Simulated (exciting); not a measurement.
## Core excitons at the Mg K edge of NaMgF3

How far do the exchange and direct terms reshape the Mg K edge of NaMgF3?

Main program and level: exciting sodium; X-ray absorption, core-level Bethe-Salpeter equation, exchange and statically screened direct term, Tamm-Dancoff, all-electron LAPW+lo LDA.

This is a report of a sequence of runs, with most program output left out.

**1. Starting point**

Symmetry: Pm-3m, No. 221, cubic system. The conventional cell has a = 3.951 Å, b = 3.951 Å, c = 3.951 Å, α = 90.00°, β = 90.00°, γ = 90.00°. Mg has 6 F at 1.98 Å nearest. Nearest to Na lie 12 F at 2.79 Å. F has 2 Mg at 1.98 Å and 4 Na at 2.79 Å nearest. Farther neighbours and most contacts between anions are not listed.

Structure file:

```cif
data_structure
_symmetry_space_group_name_H-M 'Pm-3m'
_symmetry_Int_Tables_number 221
_cell_length_a 3.9508
_cell_length_b 3.9508
_cell_length_c 3.9508
_cell_angle_alpha 90.000
_cell_angle_beta 90.000
_cell_angle_gamma 90.000
_cell_volume 61.67
loop_
_atom_site_label
_atom_site_type_symbol
_atom_site_symmetry_multiplicity
_atom_site_Wyckoff_symbol
_atom_site_fract_x
_atom_site_fract_y
_atom_site_fract_z
_atom_site_occupancy
Mg1 Mg 1 b 0.50000 0.50000 0.50000 1
Na1 Na 1 a 0.00000 0.00000 0.00000 1
F1 F 3 c 0.00000 0.50000 0.50000 1
```

Differences between curves are given as r.m.s. difference over r.m.s. height.

**2. The self-consistent potential**

The species files are the program's own, with muffin-tin radii set in the input.

File input.xml:

```
<input>
  <title>NaMgF3</title>
  <structure speciespath="." autormt="false" epslat="1.0e-5">
    <crystal>
      <basevect>7.4660036711 0.0000000000 0.0000000000</basevect>
      <basevect>0.0000000000 7.4660036711 0.0000000000</basevect>
      <basevect>0.0000000000 0.0000000000 7.4660036711</basevect>
    </crystal>
    <species speciesfile="Mg.xml" rmt="2.099">
      <atom coord="0.5000000000 0.5000000000 0.5000000000"/>
    </species>
    <species speciesfile="Na.xml" rmt="2.207">
      <atom coord="0.0000000000 0.0000000000 0.0000000000"/>
    </species>
    <species speciesfile="F.xml" rmt="1.522">
      <atom coord="0.0000000000 0.5000000000 0.5000000000"/>
      <atom coord="0.5000000000 0.0000000000 0.5000000000"/>
      <atom coord="0.5000000000 0.5000000000 0.0000000000"/>
    </species>
  </structure>
  <groundstate do="fromscratch" xctype="LDA_PW" ngridk="4 4 4" rgkmax="7" gmaxvr="14" nempty="8" swidth="0.001" maxscl="100" epsengy="1e-5"/>
</input>
```

Run with:

```bash
> OMP_NUM_THREADS=1 mpirun -n 2 exciting
```

It took 66 s on 2 MPI ranks of Arm Neoverse V1, shared host.

The warnings file holds hints only, no warning.

The mesh shows a gap of 5.63 eV. Core levels (Dirac, from the valence top):

```
atom  level  energy (eV)
  Mg  1s1/2      -1243.7
  Na  1s1/2      -1019.3
   F  1s1/2       -646.8
```

**3. A richer basis for the empty states**

Each species file gets more local orbitals, built from u and its energy derivative at 0.15 Ha and u at 0.9 Ha.

input.xml is that of step 2.

File SPECIES.xml, added lines:

```
<lo l="L">  <!-- L = 0, 1, 2 -->
  <wf matchingOrder="0" trialEnergy="0.1500" searchE="false"/>
  <wf matchingOrder="1" trialEnergy="0.1500" searchE="false"/>
  <wf matchingOrder="0" trialEnergy="0.9000" searchE="false"/>
</lo>
```

Run with:

```bash
> OMP_NUM_THREADS=1 mpirun -n 2 exciting
```

Elapsed: 66 s, on 2 MPI ranks.

Against the first ground state the total energy moves by -9 meV an atom and the gap by -0.01 eV.

**4. Screening, kernels and BSE for Mg atom 1**

The absorber has 6 F at 1.98 Å (octahedral, site symmetry m-3m).

input.xml: that of step 3 with these lines changed.

```diff
@@ -20,3 +20,20 @@
   </structure>
-  <groundstate do="fromscratch" xctype="LDA_PW" ngridk="4 4 4" rgkmax="7" gmaxvr="14" nempty="8" swidth="0.001" maxscl="100" epsengy="1e-5"/>
+  <groundstate do="skip" xctype="LDA_PW" ngridk="4 4 4" rgkmax="7" gmaxvr="14" nempty="8" swidth="0.001" maxscl="100" epsengy="1e-5"/>
+  <xs xstype="BSE" ngridk="4 4 4" ngridq="4 4 4" vkloff="0.097 0.273 0.493" rgkmax="7" nempty="27" gqmax="3" lmaxapwwf="5" lmaxemat="2" broad="0.01654" tevout="true">
+    <energywindow intv="45.472 47.089" points="440"/>
+    <screening screentype="full" nempty="47"/>
+    <BSE xas="true" xasspecies="1" xasatom="1" xasedge="K" bsetype="singlet" nstlxas="1 23"/>
+    <qpointset>
+      <qpoint>0 0 0</qpoint>
+    </qpointset>
+    <plan>
+      <doonly task="xsgeneigvec"/>
+      <doonly task="writepmatxs"/>
+      <doonly task="scrgeneigvec"/>
+      <doonly task="scrwritepmat"/>
+      <doonly task="screen"/>
+      <doonly task="scrcoulint"/>
+      <doonly task="exccoulint"/>
+    </plan>
+  </xs>
 </input>
```

File input.xml for the last start (plan only):

```
  <plan>
    <doonly task="bse"/>
  </plan>
```

Run with:

```bash
> OMP_NUM_THREADS=1 mpirun -n 2 exciting
> OMP_NUM_THREADS=2 exciting
```

Wall time 25 min (2 MPI ranks).

Wall time by task: xsgeneigvec 27 s, writepmatxs 12 s, scrgeneigvec 28 s, scrwritepmat 6.1 s, screen 4.6 min, scrcoulint 9.4 min, exccoulint 9.6 min, bse 22 s.

The Mg K spectrum of Mg atom 1 (energy from the Kohn–Sham onset, core level to the lowest empty state found on the meshes used, 1249.35 eV; the ground-state mesh sets it, and the shifted mesh has its lowest transition 0.35 eV above it; Im ε scaled to the maximum of the singlet run; cut below the end of the band set):

```
E (eV)  Im ε
  -3.0  0.02
  -2.5  0.03
  -2.0  0.04
  -1.5  0.05
  -1.0  0.08
  -0.5  0.15
   0.0  0.21
   0.5  0.25
   1.0  0.33
   1.5  0.37
   2.0  0.47
   2.5  0.67
   3.0  0.85
   3.5  0.82
   4.0  0.76
   4.5  0.75
   5.0  0.85
   5.5  1.00
   6.0  0.79
   6.5  0.73
   7.0  0.63
   7.5  0.46
   8.0  0.34
   8.5  0.27
   9.0  0.25
   9.5  0.27
  10.0  0.31
  10.5  0.34
  11.0  0.36
  11.5  0.39
  12.0  0.36
  12.5  0.35
  13.0  0.33
  13.5  0.34
  14.0  0.31
  14.5  0.24
  15.0  0.22
  15.5  0.19
  16.0  0.15
  16.5  0.11
  17.0  0.09
  17.5  0.08
  18.0  0.06
  18.5  0.05
  19.0  0.05
  19.5  0.05
  20.0  0.05
  20.5  0.05
```

Maxima (height): 3.2 eV (0.87), 5.5 eV (1.00) and 11.5 eV (0.39).

The Hamiltonian has 2944 rows. The lowest groups of eigenvalues and the brightest ones, on the scale above (the program counts from the shifted mesh's onset, 0.35 eV higher). Core spinors bring spin-forbidden partners, so dark means forbidden by spin or by symmetry, and the shifted mesh splits states that symmetry would keep together:

```
energy (eV)  states within 10 meV  relative strength
     -1.867                     2               dark
     -0.751                     2              0.053
     -0.628                     2              0.058
     -0.375                     2               0.13
     -0.271                     2              0.043
     -0.198                     2               0.18
      2.846                     2               0.39
      3.063                     4               0.47
      3.205                     4               0.43
      3.296                     2               0.38
      5.188                     2               0.41
      5.523                     2               0.67
      5.627                     4               1.00
```

**5. Independent particles**

input.xml: that of step 4 with these lines changed.

```diff
@@ -24,3 +24,3 @@
     <screening screentype="full" nempty="47"/>
-    <BSE xas="true" xasspecies="1" xasatom="1" xasedge="K" bsetype="singlet" nstlxas="1 23"/>
+    <BSE xas="true" xasspecies="1" xasatom="1" xasedge="K" bsetype="IP" nstlxas="1 23"/>
     <qpointset>
@@ -29,9 +29,3 @@
     <plan>
-      <doonly task="xsgeneigvec"/>
-      <doonly task="writepmatxs"/>
-      <doonly task="scrgeneigvec"/>
-      <doonly task="scrwritepmat"/>
-      <doonly task="screen"/>
-      <doonly task="scrcoulint"/>
-      <doonly task="exccoulint"/>
+      <doonly task="bse"/>
     </plan>
```

Run with:

```bash
> OMP_NUM_THREADS=2 exciting
```

Run time: 1.5 s. Hardware: 2 threads.

Maxima (height): 10.7 eV (0.86), 13.8 eV (0.50) and 17.3 eV (0.96). The spectrum differs from the singlet run by 106 % r.m.s. Moving the earlier curve by +7.2 eV leaves 54 %. The highest maximum lies at 17.3 eV (0.96), against 5.5 eV (1.00).

**6. Exchange alone**

input.xml: that of step 5 with these lines changed.

```diff
@@ -24,3 +24,3 @@
     <screening screentype="full" nempty="47"/>
-    <BSE xas="true" xasspecies="1" xasatom="1" xasedge="K" bsetype="IP" nstlxas="1 23"/>
+    <BSE xas="true" xasspecies="1" xasatom="1" xasedge="K" bsetype="RPA" nstlxas="1 23"/>
     <qpointset>
```

Run with:

```bash
> OMP_NUM_THREADS=2 exciting
```

Run time: 24 s. Hardware: 2 threads.

Maxima (height): 10.7 eV (0.85), 13.8 eV (0.50) and 17.3 eV (0.96). The spectrum is that of the independent-particle run within 1 %.

**7. Direct term alone**

input.xml: that of step 6 with these lines changed.

```diff
@@ -24,3 +24,3 @@
     <screening screentype="full" nempty="47"/>
-    <BSE xas="true" xasspecies="1" xasatom="1" xasedge="K" bsetype="RPA" nstlxas="1 23"/>
+    <BSE xas="true" xasspecies="1" xasatom="1" xasedge="K" bsetype="triplet" nstlxas="1 23"/>
     <qpointset>
```

Run with:

```bash
> OMP_NUM_THREADS=2 exciting
```

Elapsed: 22 s, on 2 threads.

Maxima (height): 3.2 eV (0.88), 5.5 eV (1.00) and 11.5 eV (0.39). The spectrum is that of the singlet run within 1 %.

**8. Another input**

In this try the input is made faulty on purpose, to show what that does.

input.xml: that of step 7 with these lines changed.

```diff
@@ -21,6 +21,6 @@
   <groundstate do="skip" xctype="LDA_PW" ngridk="4 4 4" rgkmax="7" gmaxvr="14" nempty="8" swidth="0.001" maxscl="100" epsengy="1e-5"/>
-  <xs xstype="BSE" ngridk="4 4 4" ngridq="4 4 4" vkloff="0.097 0.273 0.493" rgkmax="7" nempty="27" gqmax="3" lmaxapwwf="5" lmaxemat="2" broad="0.01654" tevout="true">
+  <xs xstype="BSE" ngridk="2 2 2" ngridq="2 2 2" vkloff="0 0 0" rgkmax="7" nempty="27" gqmax="3" lmaxapwwf="5" lmaxemat="2" broad="0.01654" tevout="true">
     <energywindow intv="45.472 47.089" points="440"/>
     <screening screentype="full" nempty="47"/>
-    <BSE xas="true" xasspecies="1" xasatom="1" xasedge="K" bsetype="triplet" nstlxas="1 23"/>
+    <BSE xas="true" xasspecies="1" xasatom="1" xasedge="K" bsetype="singlet" nstlxas="1 23"/>
     <qpointset>
@@ -29,3 +29,9 @@
     <plan>
-      <doonly task="bse"/>
+      <doonly task="xsgeneigvec"/>
+      <doonly task="writepmatxs"/>
+      <doonly task="scrgeneigvec"/>
+      <doonly task="scrwritepmat"/>
+      <doonly task="screen"/>
+      <doonly task="scrcoulint"/>
+      <doonly task="exccoulint"/>
     </plan>
```

File input.xml for the last start (plan only):

```
  <plan>
    <doonly task="bse"/>
  </plan>
```

Run with:

```bash
> OMP_NUM_THREADS=1 mpirun -n 2 exciting
> OMP_NUM_THREADS=2 exciting
```

Run time: 2.2 min. Hardware: 2 MPI ranks.

The input has a fault: a coarse mesh through the zone centre samples only symmetric points. In all it changes the k mesh from 4×4×4 to 2×2×2 and mesh offset from shifted to 0 0 0. Against the singlet run the r.m.s. difference is 48 %. The highest maximum lies at 6.4 eV (1.46), against 5.5 eV (1.00). The first bright state moves from -0.75 to 0.62 eV. The lowest bare transition of this run lies at 0.00 eV, against 0.35. A coarse mesh samples few band energies, and it inflates the long-range part of the attraction. Symmetric points repeat the same band energies.

```
E (eV)  first run  this run
  -3.0       0.02      0.02
  -2.0       0.04      0.03
  -1.0       0.08      0.05
   0.0       0.21      0.14
   1.0       0.33      0.27
   2.0       0.47      0.60
   3.0       0.85      0.57
   4.0       0.76      0.75
   5.0       0.85      0.43
   6.0       0.79      0.88
   7.0       0.63      0.71
   8.0       0.34      0.49
   9.0       0.25      0.55
  10.0       0.31      0.18
  11.0       0.36      0.26
  12.0       0.36      0.12
  13.0       0.33      0.27
  14.0       0.31      0.59
  15.0       0.22      0.18
  16.0       0.15      0.24
  17.0       0.09      0.06
  18.0       0.06      0.03
  19.0       0.05      0.02
  20.0       0.05      0.02
```

**9. The levels of theory side by side**

```
      level  curve passes 0.15 (eV)  highest maximum (eV)  its height
         IP                     6.9                  17.3        0.96
        RPA                     6.9                  17.3        0.96
direct only                    -0.4                   5.5        1.00
    singlet                    -0.4                   5.5        1.00
```

```
E (eV)    IP   RPA  direct only  singlet
  -3.0  0.00  0.00         0.02     0.02
  -2.0  0.01  0.01         0.04     0.04
  -1.0  0.01  0.01         0.08     0.08
   0.0  0.01  0.01         0.21     0.21
   1.0  0.01  0.01         0.33     0.33
   2.0  0.02  0.02         0.47     0.47
   3.0  0.04  0.04         0.86     0.85
   4.0  0.05  0.05         0.76     0.76
   5.0  0.10  0.10         0.85     0.85
   6.0  0.15  0.15         0.79     0.79
   7.0  0.16  0.16         0.63     0.63
   8.0  0.21  0.20         0.34     0.34
   9.0  0.29  0.29         0.25     0.25
  10.0  0.58  0.57         0.31     0.31
  11.0  0.81  0.81         0.36     0.36
  12.0  0.47  0.47         0.36     0.36
  13.0  0.47  0.47         0.33     0.33
  14.0  0.49  0.49         0.31     0.31
  15.0  0.46  0.45         0.22     0.22
  16.0  0.72  0.72         0.15     0.15
  17.0  0.91  0.91         0.09     0.09
  18.0  0.74  0.75         0.06     0.06
  19.0  0.48  0.49         0.05     0.05
  20.0  0.23  0.23         0.05     0.05
```

**10. Results**

| Quantity | Value |
| --- | --- |
| absorber and edge | Mg K, atom 1 |
| surroundings | 6 F at 1.98 Å (octahedral, site symmetry m-3m) |
| first bright state | -0.75 eV from the Kohn–Sham onset, on this mesh |
| highest maximum | 5.5 eV |
| cost of the BSE run | 25 min on 2 MPI ranks of Arm Neoverse V1, shared host; the last task ran on as many threads |

**Reading.** Is a core exciton bound? Yes on this mesh: the first bright state (over 5 % of the brightest) lies at -0.75 eV from the Kohn–Sham onset and at -1.10 eV from the lowest bare transition of its own mesh; weaker or dark states reach down to -1.87 eV. Exchange alone changes the independent-particle spectrum by 0.5 % r.m.s. Leaving exchange out of the full kernel changes the spectrum by 0.5 % r.m.s. A mesh of 64 points doesn't converge binding energies, and fine structure above the first lines is partly noise of the mesh. The kernel cutoff is low for a compact core orbital, so the effect of exchange is a lower bound. The zero comes from the unshifted 4×4×4 ground-state mesh; it is exact only where the band minimum lies on that mesh. The Kohn–Sham onset, 1249 eV, is no photon energy (tabulated edge of the element: 1303 eV): the scale needs a rigid shift. Bands and screening come from semilocal DFT, whose small gap overscreens. Vibrations and energy-dependent lifetimes are left out. The structure is a Materials Project entry, computed there, and may be a hypothetical form.

[Logs are printed without paths, hosts, clocks, repeated set-up lines and the standing remarks that a program may print on its own settings, such as how far it seeks lower states.]

[Hosts, paths, dates, database ids (printed as entryN), source tags and the programs' standing remarks are cut or masked in the printed files.]
